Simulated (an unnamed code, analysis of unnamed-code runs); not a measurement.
# SiC (F-43m): H_C, q = +1, part 2 of 2

One charge state (+1) of a hydrogen on a lattice site in SiC (F-43m), run in a cell of 54 host atoms with 1 C taken out and 1 H put in.

unnamed code; plane-wave PAW DFT, PBE; relaxation and single points of a defect supercell at fixed charge in a uniform background.

So far: The structure; Relaxation, PBE.

**3. Single point**

Level of this step: plane-wave PAW DFT, PBE; single point of a charged defect supercell on the structure relaxed with PBE; PAW set soft_1 (unnamed code).

Defect states can disperse in a cell of this size, so the energy is taken again at a 2×2×2 shifted mesh, on the relaxed structure. This run also reports how far each state near the gap is spread.

The sampling is now a 2×2×2 shifted mesh.

File qp1.point/input.yaml:

```yaml
crystal:
  checkpoint: "../qp1.relax_smeared.run"
  host: checkpoint
total_charge: 1
basis:
  ecutwfc: 420
  xc_grid: 2
hamiltonian:
  xc: pbe
  pseudopotentials: { kind: paw, paw: { folder: soft_1 } }
kpoints:
  mp_grid: { grid: [2, 2, 2], shift: [0.5, 0.5, 0.5] }
scf:
  occupations: { method: fermi_dirac, width: 0.01 }
  max_iter: 60
output:
  forces: true
  eigenvalues: true
  charged_corrections:
    epsilon: 7.06
    static_epsilon: 10.43
    defect_position: [0.416667, 0.416667, 0.416667]
  eigenstates: { localisation: true }
  populations: true
  band_densities: [{ bands: [v1, v1] }, { bands: [c1, c1] }]
  write_density: true
  write_potential: true
  volumetric_format: npy
checkpoint:
  read: "../qp1.relax_smeared.run"
  write: "../qp1.point.run"
  compress: false
  write_wavefunctions: false
  write_every: 100000
```

Run with:

```bash
$ dft run input.yaml --threads 4 --pin off --max-ram 7536MiB --backend cpu --events-out ev --progress --plain --runs-dir out
```

Numbers of over 12 decimals in the logs are rounded to 6 here.

Output:

```text
[...]
crystal.checkpoint: the structure is that of <dir>, a `relax` run, at its step 15: its result, under pbe at a charge of 1 e; 54 atoms read, 0 with a starting moment; crystal.structure_sha256 for this input is
[...]
Crystal: 54 atoms, lattice volume = 566.950 Å³
Basis set: ecut = 420 eV, 11017 PW (Γ), exchange–correlation on 128×128×128 points (8 copies of the dense FFT grid, shifted against one another)
Bands: 160, of which v1, the nominal top of the filled ones, is band 106 counted from 1 (105 counted from 0)
Symmetry: 1 space group operations
[...]
k-points: 4 of 8 (time reversal used)
[...]
iter 1 solved again at ethr=3.79e-4 eV; its pass at ethr=3.10e-3 eV (dr2=8.03e-1 eV) is discarded
[...]
SCF iter   7: F=-23724.233343 eV  HF=-23724.233343 eV  |F-HF|=1.29e-8  |Δ(HF+E_count)|=   9.99e-8  Δρ=3.02e-6  dr2=4.24e-8  ethr=4.72e-11  ⟨swp⟩=12.5  Hψ=4993  notcnv=0
SCF 1 converged in 7 iterations: F = -23724.233343 eV  dr2 = 4.24e-8
[...]
SCF converged after 7 iterations
Free energy (F): -23724.233343 eV
[...]
Internal energy: -23724.233343 eV  (E = F + TS)
E sigma→0 (E₀):  -23724.233343 eV
Fermi energy:    10.143051 eV
[...]
--- Forces (eV/Å), atoms counted from 1 ---
  atom   1  Si     0.01553172    -0.00070998    -0.00016040
  atom   2  C      0.01721535    -0.01265396    -0.01268188
  [... 7 atoms left out ...]
  atom  10  C     -0.01614234     0.11705715     0.11782620
  [... 13 atoms left out ...]
  atom  24  C     -0.00796120     0.06028742    -0.05412232
  [... 2 atoms left out ...]
  atom  27  Si     0.20952322    -0.11838867    -0.12164791
  atom  28  H      0.70447725     0.03017279     0.02905804
  atom  29  Si     0.03674563    -0.38472126     0.35601258
  [... 2 atoms left out ...]
  atom  32  C     -0.00735764    -0.05587815     0.06246929
  atom  33  Si     0.03510836     0.35478185    -0.38520426
  atom  34  C      0.10987579     0.02846164     0.12124896
  [... 10 atoms left out ...]
  atom  45  Si     0.14752945     0.09608671     0.09696057
  atom  46  C     -0.00113987    -0.12291517    -0.12365152
  [... 8 atoms left out ...]
  max |Σ_I F_I| component: 6.97e-5 eV/Å
--- Charged-cell corrections in eV (Makov–Payne, q = +1.000 e, ε = 7.060 of the electrons, 10.430 with the ions) ---
[...]
E_corr1          = +0.355884  (monopole, q²α_M/2εL)
  F Makov-Payne    = n/a  (the rows are of the electrons' constant alone; dft place-levels tells what screens the charge)
[...]
--- Band table (eV) ---
[...]
[... further k-points left out ...]
--- Löwdin populations: 54 sites ---
  site symbol       q [e]
     0     Si      2.9898
     1      C      4.9122
  [... 7 atoms left out ...]
     9      C      4.8813
  [... 13 atoms left out ...]
    23      C      4.8867
  [... 2 atoms left out ...]
    26     Si      3.0814
    27      H      1.1521
    28     Si      3.2356
  [... 2 atoms left out ...]
    31      C      4.8867
    32     Si      3.2355
    33      C      4.8886
  [... 10 atoms left out ...]
    44     Si      3.0810
    45      C      4.8811
  [... 8 atoms left out ...]
  spilling = 0.009594 (of n_electrons = 212.000000)
--- Band densities, each state counted as filled ---
  window                                       electrons  max residual (eV)  cut levels
  bands: [v1, v1]                               2.000000             1.7e-9           0
  bands: [c1, c1]                               2.000000             2.1e-4           0
```

It took 28 s on 4 threads of Arm Neoverse V1, shared host; peak memory 1.9 GiB; 1.8 min of CPU time.

In the SCF lines HF is the Harris–Foulkes energy and dr2 the Hartree energy of the density residual, in eV; the loop may stop once dr2 is under the threshold and the program's other checks hold. Hψ counts applications of the Hamiltonian.

Under PBE at a 2×2×2 shifted mesh the largest force component on this structure is 0.70 eV/Å, so it isn't at rest in these settings.

From eigenstates.tsv, first k-point; energies on the run's zero. The participation number counts the atoms that a state is spread over, of 54; bands count from 0.

| spin | band | energy (eV) | occupation | participation | largest share on | share |
| --- | --- | --- | --- | --- | --- | --- |
| both | 100 | 8.377 | 2.00 | 34.3 | C54 | 0.05 |
| both | 101 | 8.465 | 2.00 | 36.3 | C10 | 0.04 |
| both | 102 | 8.483 | 2.00 | 36.5 | C18 | 0.05 |
| both | 103 | 8.909 | 2.00 | 34.0 | C6 | 0.05 |
| both | 104 | 8.934 | 2.00 | 32.2 | C18 | 0.05 |
| both | 105 | 9.348 | 2.00 | 19.2 | H28 | 0.14 |
| both | 106 | 11.232 | 0.00 | 11.8 | Si27 | 0.23 |
| both | 107 | 11.562 | 0.00 | 27.0 | Si29 | 0.10 |
| both | 108 | 11.687 | 0.00 | 44.7 | Si45 | 0.06 |
| both | 109 | 11.760 | 0.00 | 50.1 | Si27 | 0.03 |
| both | 110 | 11.915 | 0.00 | 23.8 | Si29 | 0.12 |

Under PBE at the first k-point of a 2×2×2 shifted mesh, the highest filled state is spread over 19 of 54 atoms, and the lowest empty one, 1.88 eV above it, is spread over 12 of 54 atoms.

Valence electrons by atom (Löwdin), nearest atoms first, with the excess over far atoms of the same element, which can also hold differences between inequivalent host sites (the log counts sites from 0):

| atom | distance from the centre (Å) | electrons | excess |
| --- | --- | --- | --- |
| H28 | 1.63 | 1.152 | - |
| Si45 | 1.98 | 3.081 | 0.092 |
| Si27 | 1.98 | 3.081 | 0.092 |
| Si33 | 1.99 | 3.235 | 0.247 |
| Si29 | 1.99 | 3.236 | 0.247 |
| C46 | 3.07 | 4.881 | -0.030 |
| C10 | 3.07 | 4.881 | -0.030 |
| C32 | 3.09 | 4.887 | -0.025 |

Smooth density of the highest filled band in the ac plane at fractional y = 0.417, through the centre, with atoms of C within 0.45 Å of it.

Values in Å⁻³, 13 rows by 16 columns, each cell a mean:
```
0.004 0.001 0.001 0.001 0.003 0.008 0.008 0.005 0.001 0.001 0.001 0.001 0.001 0.004 0.007 0.009
0.021 0.005 0.000 0.001 0.002 0.016 0.022 0.006 0.001 0.000 0.002 0.003 0.001 0.000 0.003 0.014
0.032 0.017 0.003 0.005 0.004 0.007 0.038 0.022 0.002 0.000 0.002 0.006 0.005 0.001 0.001 0.006
0.003 0.021 0.029 0.009 0.006 0.012 0.035 0.020 0.002 0.001 0.001 0.004 0.007 0.004 0.001 0.001
0.002 0.006 0.009 0.004 0.012 0.015 0.009 0.010 0.005 0.002 0.000 0.001 0.002 0.002 0.001 0.001
0.002 0.001 0.000 0.006 0.037 0.073 0.048 0.012 0.002 0.001 0.001 0.003 0.002 0.001 0.001 0.003
0.017 0.004 0.003 0.004 0.024 0.054 0.061 0.035 0.011 0.002 0.002 0.008 0.015 0.005 0.004 0.009
0.019 0.026 0.043 0.007 0.012 0.027 0.032 0.029 0.021 0.008 0.008 0.038 0.030 0.010 0.006 0.008
0.003 0.007 0.032 0.015 0.005 0.013 0.009 0.006 0.009 0.011 0.005 0.018 0.027 0.006 0.002 0.004
0.002 0.001 0.003 0.004 0.002 0.011 0.005 0.003 0.005 0.004 0.009 0.004 0.004 0.003 0.001 0.001
0.003 0.002 0.001 0.000 0.001 0.014 0.025 0.006 0.003 0.002 0.011 0.022 0.004 0.001 0.000 0.001
0.006 0.006 0.004 0.001 0.002 0.009 0.036 0.029 0.004 0.001 0.009 0.038 0.016 0.006 0.002 0.001
0.003 0.005 0.004 0.002 0.003 0.013 0.030 0.015 0.005 0.002 0.003 0.008 0.016 0.020 0.009 0.002
```
Columns run along a (9.3 Å), rows up along c (9.3 Å). Atoms in or near the plane, at fractional coordinates: C at (0.08, 0.08), C at (0.08, 0.42), C at (0.08, 0.75), C at (0.41, 0.08), C at (0.41, 0.75), C at (0.75, 0.08), C at (0.75, 0.42), C at (0.75, 0.75).

Smooth density of the lowest empty band in the ac plane at fractional y = 0.417, through the centre, with atoms of C within 0.45 Å of it.

Values in units of 1e-2 Å⁻³, 13 rows by 16 columns, each cell a mean:
```
0.2 0.0 0.0 0.0 0.3 1.0 1.3 0.7 0.2 0.1 0.1 0.1 0.1 0.6 1.2 0.9
0.6 0.2 0.1 0.1 0.1 0.6 1.0 0.5 0.1 0.0 0.1 0.1 0.0 0.1 0.4 0.7
0.9 1.1 0.6 0.2 0.3 0.8 1.6 1.0 0.2 0.0 0.1 0.2 0.2 0.0 0.1 0.2
0.3 0.9 1.2 0.3 0.3 0.7 1.7 1.1 0.3 0.1 0.1 0.1 0.1 0.1 0.1 0.1
0.3 0.3 0.2 0.6 1.6 1.6 0.8 0.4 0.3 0.3 0.3 0.1 0.0 0.0 0.1 0.2
0.4 0.3 0.1 0.7 2.4 3.8 2.8 1.1 0.3 0.2 0.4 0.2 0.1 0.1 0.1 0.1
0.8 1.3 0.5 0.8 1.9 1.7 1.4 1.7 1.6 0.6 0.8 1.0 1.0 0.8 0.7 0.7
2.8 2.7 2.7 1.1 4.8 4.3 1.0 1.4 4.7 4.2 1.2 3.6 3.1 2.6 2.1 2.1
1.4 0.8 1.4 0.7 3.9 8.7 4.4 0.9 4.7 8.9 3.4 1.0 1.5 0.9 1.4 2.0
0.5 0.1 0.3 0.5 0.5 2.9 3.7 1.1 1.1 4.0 3.0 0.4 0.6 0.4 0.2 0.5
0.1 0.1 0.1 0.2 0.3 0.5 0.7 0.3 0.1 0.3 0.4 0.5 0.5 0.3 0.1 0.1
0.1 0.2 0.1 0.0 0.1 0.4 1.5 1.4 0.3 0.1 0.5 1.7 1.0 0.4 0.1 0.0
0.1 0.1 0.1 0.1 0.3 1.1 2.1 1.2 0.5 0.2 0.2 0.5 0.7 1.4 0.9 0.3
```
Columns run along a (9.3 Å), rows up along c (9.3 Å). Atoms in or near the plane, at fractional coordinates: C at (0.08, 0.08), C at (0.08, 0.42), C at (0.08, 0.75), C at (0.41, 0.08), C at (0.41, 0.75), C at (0.75, 0.08), C at (0.75, 0.42), C at (0.75, 0.75).

Valence density in the ac plane at fractional y = 0.417, through the centre, with atoms of C within 0.45 Å of it. It is the smooth field of the valence electrons, not physical close to the nuclei.

Ten even steps from '0' (0.1 e/Å³) to '9' (1.7 e/Å³), each cell a mean:
```
12222221112222211112222211
11100011111100011111000111
32100001232100001332000012
45310001355210001454200002
69841001379731001589620002
69984211379973112489952112
48997321359995211379984212
24565321135664321235654211
12222221112222211122222211
11100011111000011111000111
32100000110000001332000012
45410000000000001454200002
69841000000000001588520002
59984100000000001489952112
47996311000000011369974212
24565321100000011235654211
12222221110000011122222211
11100011111000011111000011
32100001232100001332000012
55310001355210001354200002
69841001379631001489620002
69984111389963111489962112
48997321369995211369984212
24565321235664321235664311
```
Columns run along a (9.3 Å), rows up along c (9.3 Å). Atoms in or near the plane, at fractional coordinates: C at (0.08, 0.08), C at (0.08, 0.42), C at (0.08, 0.75), C at (0.41, 0.08), C at (0.41, 0.75), C at (0.75, 0.08), C at (0.75, 0.42), C at (0.75, 0.75).

From the caveats of place-levels on the PBE run of this state at a 2×2×2 shifted mesh, each cut to its opening words:

- charge +1: how wide its charge is, is not read beside other atoms or cores, and a band state would take no correction
- charge +1: its alignment with the host at atomic sites is doubtful: the mean over the far sites moves by -0.1205 eV from their farther parts to their nearer, more than [...]
- charge +1: the host's ions (past the first shell or, of a walk that freed a part, those that it held) aren't shown at rest: they stand up to 0.057 Å off their sites, 0.70 [...]

**4. Results**

```
charge                                                                 : +1
total moment                                                           : none, the run has no spin polarisation
energy gained in the first finished relaxation of this state as set up : 4.04 eV, from the randomly displaced start
largest displacement from the ideal sites                              : 1.63 Å
neighbours of H28                                                      : Si 1.64, Si 1.64, Si 2.24, Si 2.24, C 2.31, C 2.31, C 2.31, C 2.31 Å
move of H28 off its site                                               : 1.63 Å
highest filled state at the first k-point                              : spread over 19 of 54 atoms
lowest empty state at the first k-point                                : 1.88 eV above it, spread over 12 of 54 atoms
```

In words: At charge +1 the cell relaxes by 4.04 eV from its start (a figure that depends in part on that start) in its first finished relaxation; after the last one (PBE) atoms stand up to 1.63 Å from the ideal sites; at the first k-point the highest filled state is spread over 19 of 54 atoms and the lowest empty one lies 1.88 eV above it. place-levels (PBE) holds charge +1 at 0 μB, and puts (+1/0) at 1.52 eV (with band filling) above the valence top, with a gap of 1.37 eV. The energy fell by 4.045 eV from the randomly displaced start; against the sites as typed, H28 ends farthest off, by 1.63 Å, once the mean shift is taken out. H28 ends 1.63 Å from where it was put, so the defect's name tells the start alone. Against a neutral run at the same places, place-levels reads the difference in charge as wide (1.67 Å where it is widest against the cell, wide from 1.31 Å); the carrier so read can be that of either run. Keep in mind: PBE makes the gap too small and tends to spread out bound carriers; force components of up to 0.70 eV/Å remain in a run at the final settings.

[Logs are printed without paths, hosts, clocks, repeated set-up lines and the standing remarks that a program may print on its own settings, such as how far it seeks lower states.]

[Hosts, paths, dates, database ids (printed as entryN), source tags and the programs' standing remarks are cut or masked in the printed files.]

[A defect's name tells the site on which it was built; relaxed atoms can leave that site.]

[For some hosts the program warned that the k-mesh of the response run may be too coarse for force constants and the static dielectric constant; such warnings are not shown here.]
